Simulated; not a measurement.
# Charge state −1 of C_P in AlP (F-43m), part 2 of 2

Aim: the structure, spin and electronic states of C_P in AlP (F-43m) with charge −1. The model is a cell of 216 host atoms with 1 P taken out and 1 C put in.

Plane-wave PAW DFT, LDA; relaxation and single points of a defect supercell at fixed charge in a uniform background.

So far: Starting point; Relaxing the atoms, LDA.

## Step 3: Levels and charges at this geometry

Level of this step: plane-wave PAW DFT, LDA; single point of a charged defect supercell on the structure relaxed with LDA.

This run also reports how far each state near the gap is spread.

qm1.point/input.yaml reads:

```yaml
crystal:
  checkpoint: "../qm1.relax_smeared.run"
  host: checkpoint
total_charge: -1
basis:
  ecutwfc: 420
  xc_grid: 2
hamiltonian:
  xc: lda
kpoints:
  mp_grid: { grid: [1, 1, 1] }
scf:
  occupations: { method: fermi_dirac, width: 0.01 }
  max_iter: 60
output:
  forces: true
  eigenvalues: true
  charged_corrections:
    epsilon: 8.28
    static_epsilon: 10.4
    defect_position: [0.416667, 0.416667, 0.583333]
  eigenstates: { localisation: true }
  populations: true
  band_densities: [{ bands: [v1, v1] }, { bands: [c1, c1] }]
  write_density: true
  write_potential: true
  volumetric_format: npy
  elf: true
checkpoint:
  write: "../qm1.point.run"
  compress: false
  write_wavefunctions: false
  write_every: 100000
```

The run is started by

```sh
dft run input.yaml --threads 8 --pin off --max-ram 14131MiB --backend cpu --events-out ev --progress --plain --runs-dir out
```

Numbers of over 12 decimals in the logs are rounded to 6 here.

The program printed:

```text
[...]
crystal.checkpoint: the structure is that of <dir>, a `relax` run, at its step 6: its result, under lda at a charge of -1 e; 216 atoms read, 0 with a starting moment; no density is read with it (checkpoint.read); crystal.structure_sha256 for this input is
[...]
Crystal: 216 atoms, lattice volume = 4331.741 Å³
Basis set: ecut = 420 eV, 84823 PW (Γ), exchange–correlation on 240×240×240 points (8 copies of the dense FFT grid, shifted against one another)
Bands: 648, of which v1, the nominal top of the filled ones, is band 432 counted from 1 (431 counted from 0)
Symmetry: 1 space group operations
[...]
k-points: 1
[...]
SCF iter   1: F=—  HF=-133433.092941 eV  |F-HF|=—  |Δ(HF+E_count)|=         —  Δρ=4.28e-3  dr2=8.20e-1  ethr=1.77e-3  ⟨swp⟩=8.0  Hψ=3515  notcnv=0  defer=82
[...]
SCF iter   8: F=-133432.852507 eV  HF=-133432.852507 eV  |F-HF|=2.37e-8  |Δ(HF+E_count)|=   2.99e-8  Δρ=6.09e-7  dr2=3.35e-8  ethr=1.16e-11  ⟨swp⟩=19.0  Hψ=5722  notcnv=0
SCF 1 converged in 8 iterations: F = -133432.852507 eV  dr2 = 3.35e-8
[...]
SCF converged after 8 iterations
Free energy (F): -133432.852507 eV
[...]
Internal energy: -133432.852507 eV  (E = F + TS)
E sigma→0 (E₀):  -133432.852507 eV
Fermi energy:    5.698918 eV
[...]
--- Forces (eV/Å), atoms counted from 1 ---
  atom   1  Al    -0.00035015     0.00082005    -0.00023278
  atom   2  Al    -0.00137015    -0.00072643     0.00117504
  [... 13 atoms left out ...]
  atom  16  P     -0.00377789     0.00072568     0.00388825
  [... 22 atoms left out ...]
  atom  39  P     -0.00353193    -0.00186672     0.00066228
  atom  40  P     -0.00380213     0.00059788    -0.00261419
  [... 45 atoms left out ...]
  atom  86  P      0.00027923    -0.00248219     0.00348746
  [... 19 atoms left out ...]
  atom 106  Al     0.00158920    -0.00015032     0.00077043
  atom 107  Al    -0.00195207     0.00008874    -0.00174372
  [... 1 atom left out ...]
  atom 109  C      0.00089991     0.00086636    -0.00018170
  atom 110  P     -0.00106915    -0.00278150    -0.00425182
  [... 2 atoms left out ...]
  atom 113  Al     0.00274323    -0.00134105    -0.00188864
  [... 2 atoms left out ...]
  atom 116  Al    -0.00089583    -0.00195044     0.00200328
  [... 100 atoms left out ...]
  max |Σ_I F_I| component: 1.66e-6 eV/Å
--- Charged-cell corrections in eV (Makov–Payne, q = -1.000 e, ε = 8.280 of the electrons, 10.400 with the ions) ---
[...]
E_corr1          = +0.151348  (monopole, q²α_M/2εL)
  F Makov-Payne    = n/a  (the rows are of the electrons' constant alone; dft place-levels tells what screens the charge)
[...]
--- Band table (eV) ---
[...]
--- Löwdin populations: 216 sites ---
  site symbol       q [e]
     0     Al      2.6258
     1     Al      2.6258
  [... 13 atoms left out ...]
    15      P      5.3232
  [... 22 atoms left out ...]
    38      P      5.3232
    39      P      5.3232
  [... 45 atoms left out ...]
    85      P      5.3232
  [... 19 atoms left out ...]
   105     Al      2.4796
   106     Al      2.4796
  [... 1 atom left out ...]
   108      C      5.1020
   109      P      5.3232
  [... 2 atoms left out ...]
   112     Al      2.4795
  [... 2 atoms left out ...]
   115     Al      2.4796
  [... 100 atoms left out ...]
  spilling = 0.007298 (of n_electrons = 864.000000)
--- Band densities, each state counted as filled ---
  window                                       electrons  max residual (eV)  cut levels
  bands: [v1, v1]                               2.000000             3.4e-9           1
  bands: [c1, c1]                               2.000000             3.7e-5           1
```

Wall time 83 s (8 threads of Arm Neoverse V2, shared host); peak memory 6.2 GiB; 11 min of CPU time.

States next to the filling edge at the first k-point, on the run's own zero (eigenstates.tsv). The participation number counts the atoms that a state is spread over, of 216; bands count from 0.

| spin | band | energy (eV) | occupation | participation | largest share on | share |
| --- | --- | --- | --- | --- | --- | --- |
| both | 426 | 4.742 | 2.00 | 90.3 | P111 | 0.04 |
| both | 427 | 4.743 | 2.00 | 104.0 | P110 | 0.03 |
| both | 428 | 4.743 | 2.00 | 92.0 | P39 | 0.04 |
| both | 429 | 5.001 | 2.00 | 163.4 | P88 | 0.01 |
| both | 430 | 5.001 | 2.00 | 163.4 | P111 | 0.01 |
| both | 431 | 5.001 | 2.00 | 163.3 | P118 | 0.01 |
| both | 432 | 6.393 | 0.00 | 199.6 | Al1 | 0.01 |
| both | 433 | 6.394 | 0.00 | 199.6 | Al1 | 0.01 |
| both | 434 | 6.416 | 0.00 | 197.7 | Al1 | 0.01 |
| both | 435 | 7.058 | 0.00 | 180.2 | Al212 | 0.01 |
| both | 436 | 7.058 | 0.00 | 180.2 | Al75 | 0.01 |

Under LDA at the zone centre alone, the highest filled state is spread over 163 of 216 atoms, and the lowest empty one, 1.39 eV above it, is spread over 200 of 216 atoms.

Valence electrons by atom (Löwdin), nearest atoms first, with the excess over far atoms of the same element, which can also hold differences between inequivalent host sites (the log counts sites from 0):

| atom | distance from the centre (Å) | electrons | excess |
| --- | --- | --- | --- |
| C109 | 0.00 | 5.102 | - |
| Al106 | 1.98 | 2.480 | -0.146 |
| Al107 | 1.98 | 2.480 | -0.146 |
| Al113 | 1.98 | 2.480 | -0.146 |
| Al116 | 1.98 | 2.480 | -0.146 |
| P39 | 3.75 | 5.323 | 0.001 |
| P40 | 3.75 | 5.323 | 0.001 |
| P110 | 3.75 | 5.323 | 0.001 |

Smooth density of the highest filled band in the ac plane at fractional y = 0.417, through the centre, with atoms of P and C within 0.45 Å of it.

Ten steps, logarithmic in the rise over the least value, from '0' (0.01 × 1e-3 Å⁻³) to '9' (8.76 × 1e-3 Å⁻³), each cell a mean:
```
24556542112211135666542112211245655421011110
45655664200001356656653100001356556642100002
45666654200001356766653100001356666642000002
13555431122322124565431123321134555421123221
21122111355665311222113566654211221113556654
31000013566567531000135676665420000135665665
31000013566677531000135676676420000125666665
11233211356665322233213566654212333212455543
35666642112222135676542122221245666531112211
46756764200001357999853100002467656653100012
46666764200001257899753100001457666653100012
24555542123333124565431233331135555421123221
11122112466666421121124666665311221113566653
31000014576567531000135775676420000135665665
31000013566676531000124676665310000135666665
11233211245554212333212455543112332112455543
24566542111211135666542112211245665431112111
46655664200001356656753100001356556642100002
35666654200001356666653100001356666542000001
13455431123321124555431123321134554320122210
10111112456665311222112456654211111013455553
31000013566566531000024665566420000124664565
31000013566666421000024666665310000124565664
11222211345554212333211355553112222102445542
```
Columns run along a (16.3 Å), rows up along c (16.3 Å). Atoms in or near the plane, at fractional coordinates: P at (0.08, 0.25), P at (0.25, 0.08), P at (0.08, 0.58), P at (0.25, 0.42), P at (0.08, 0.92), P at (0.25, 0.75), P at (0.42, 0.25), P at (0.58, 0.08), C at (0.42, 0.58), P at (0.58, 0.42), P at (0.42, 0.92), P at (0.58, 0.75), P at (0.75, 0.25), P at (0.92, 0.08) and more.

Smooth density of the lowest empty band in the ac plane at fractional y = 0.417, through the centre, with atoms of P and C within 0.45 Å of it.

Ten steps, logarithmic in the rise over the least value, from '0' (0.03 × 1e-3 Å⁻³) to '9' (1.60 × 1e-3 Å⁻³), each cell a mean:
```
76788667889998765677567899988766787678899998
87644678999999987534688999999876445789999999
87555578999999876666678999999876555689999999
66788766788888766888766788887667887667888887
78999986447763478999875367753689999874367644
89999998776667789999987766677899999987765677
89999998666666789999987666666789999987667666
67899876457775578999875467754578998864578754
65677667789998765666567899988766777567899987
87534788999999975100478999999887534688999999
76555678999999875232478999999876555678999998
66788766778888766777666788887667887666888887
78999986446763578999985357743688999874368744
89999998776567789999987765677899999987765677
89999998666765689999987567766789999987666666
67899876567875468899875567765678998864577754
76677667889998766788667899998766787667899988
87633678999999887545688999999886435789999999
87665578999999876554678999999875565789999999
66788766788887666787666788887667888767889887
78999986347763578999875357753689999875468744
89999998776567789999988775677899999987775677
89999997666666789999987666666789999987667666
68999876467864568898875467764578999875578755
```
Columns run along a (16.3 Å), rows up along c (16.3 Å). Atoms in or near the plane, at fractional coordinates: P at (0.08, 0.25), P at (0.25, 0.08), P at (0.08, 0.58), P at (0.25, 0.42), P at (0.08, 0.92), P at (0.25, 0.75), P at (0.42, 0.25), P at (0.58, 0.08), C at (0.42, 0.58), P at (0.58, 0.42), P at (0.42, 0.92), P at (0.58, 0.75), P at (0.75, 0.25), P at (0.92, 0.08) and more.

ELF in the ac plane at fractional y = 0.417, through the centre, with atoms of P and C within 0.45 Å of it. It is the smooth field of the valence electrons, not physical close to the nuclei.

Ten even steps from '0' (0.03) to '9' (0.83), each cell a mean:
```
58999985222222369999974222222489999863222222
79722797300001589413996200002798215984100003
79844897300001589635995200002699437984100003
47888874233443357888863334332478888753344433
42222223689998632222225899987422222236999997
62000026884159951000148962389620000158941389
52000026995259951000148973489620000158963599
33444433689999743344336899987433444335788886
58999985222333358999863333322479999863222222
89611797300001489736985200002698215984100003
79844897300001489867985100002699537984100003
47888874344554346888743455543368888753344433
42222224799899842222237999998522222237999997
62000026983039951000148950289720000158941389
52000015896479841000138984599620000148963599
33444433578887533444334788876334444335788886
58999985212222369999974222212589999963222222
89711697300001589413896200002798215984100003
79844897300001589645995200002699547984100003
46888864334443357888863344443368888743344433
42222224799999632222225899998522222237999997
62000026982159841000038961279730000158941389
52000026995379841000037984489730000158963599
33344333688887533444334788887433444335888886
```
Columns run along a (16.3 Å), rows up along c (16.3 Å). Atoms in or near the plane, at fractional coordinates: P at (0.08, 0.25), P at (0.25, 0.08), P at (0.08, 0.58), P at (0.25, 0.42), P at (0.08, 0.92), P at (0.25, 0.75), P at (0.42, 0.25), P at (0.58, 0.08), C at (0.42, 0.58), P at (0.58, 0.42), P at (0.42, 0.92), P at (0.58, 0.75), P at (0.75, 0.25), P at (0.92, 0.08) and more.

From the caveats of place-levels on the LDA run of this state at the zone centre alone, each cut to its opening words:

- charge −1: it parts from the run at its places by a charge that spreads by about 6.4 Å along one vector (2.8 Å or more is wide), by its potential at epsilon 8.28, taken [...]
- charge −1: its only k-point is the zone centre, where a defect's energies can be off by tenths of an eV or more

## Step 4: What came out

| Item | Value |
| --- | --- |
| charge | −1 |
| total moment | none, the run has no spin polarisation |
| energy gained in the first finished relaxation of this state as set up | 5.87 eV, from the randomly displaced start |
| largest displacement from the ideal sites | 0.37 Å |
| neighbours of C109 | Al 1.98, Al 1.98, Al 1.98, Al 1.98, P 3.75, P 3.75, P 3.75, P 3.75, P 3.75, P 3.75, P 3.75, P 3.75, P 3.75, P 3.75 Å |
| move of C109 off its site | 0.00 Å |
| highest filled state at the first k-point | spread over 163 of 216 atoms |
| lowest empty state at the first k-point | 1.39 eV above it, spread over 200 of 216 atoms |

**Reading.** At charge −1 the cell relaxes by 5.87 eV from its start (a figure that depends in part on that start) in its first finished relaxation; after the last one (LDA) atoms stand up to 0.37 Å from the ideal sites; at the first k-point the highest filled state is spread over 163 of 216 atoms and the lowest empty one lies 1.39 eV above it. place-levels (LDA) holds charge −1 at 0 μB. The energy fell by 5.870 eV from the randomly displaced start; against the sites as typed, Al107 ends farthest off, by 0.37 Å, once the mean shift is taken out. Against a neutral run at the same places, place-levels reads the difference in charge as wide (6.40 Å where it is widest against the cell, wide from 2.82 Å); the carrier so read can be that of either run. Limits: LDA makes the gap too small and tends to spread out bound carriers.

[Logs are printed without paths, hosts, clocks, repeated set-up lines and the standing remarks that a program may print on its own settings, such as how far it seeks lower states.]

[Hosts, paths, dates, database ids (printed as entryN), source tags and the programs' standing remarks are cut or masked in the printed files.]

[A defect's name tells the site on which it was built; relaxed atoms can leave that site.]

[For some hosts the program warned that the k-mesh of the response run may be too coarse for force constants and the static dielectric constant; such warnings are not shown here.]
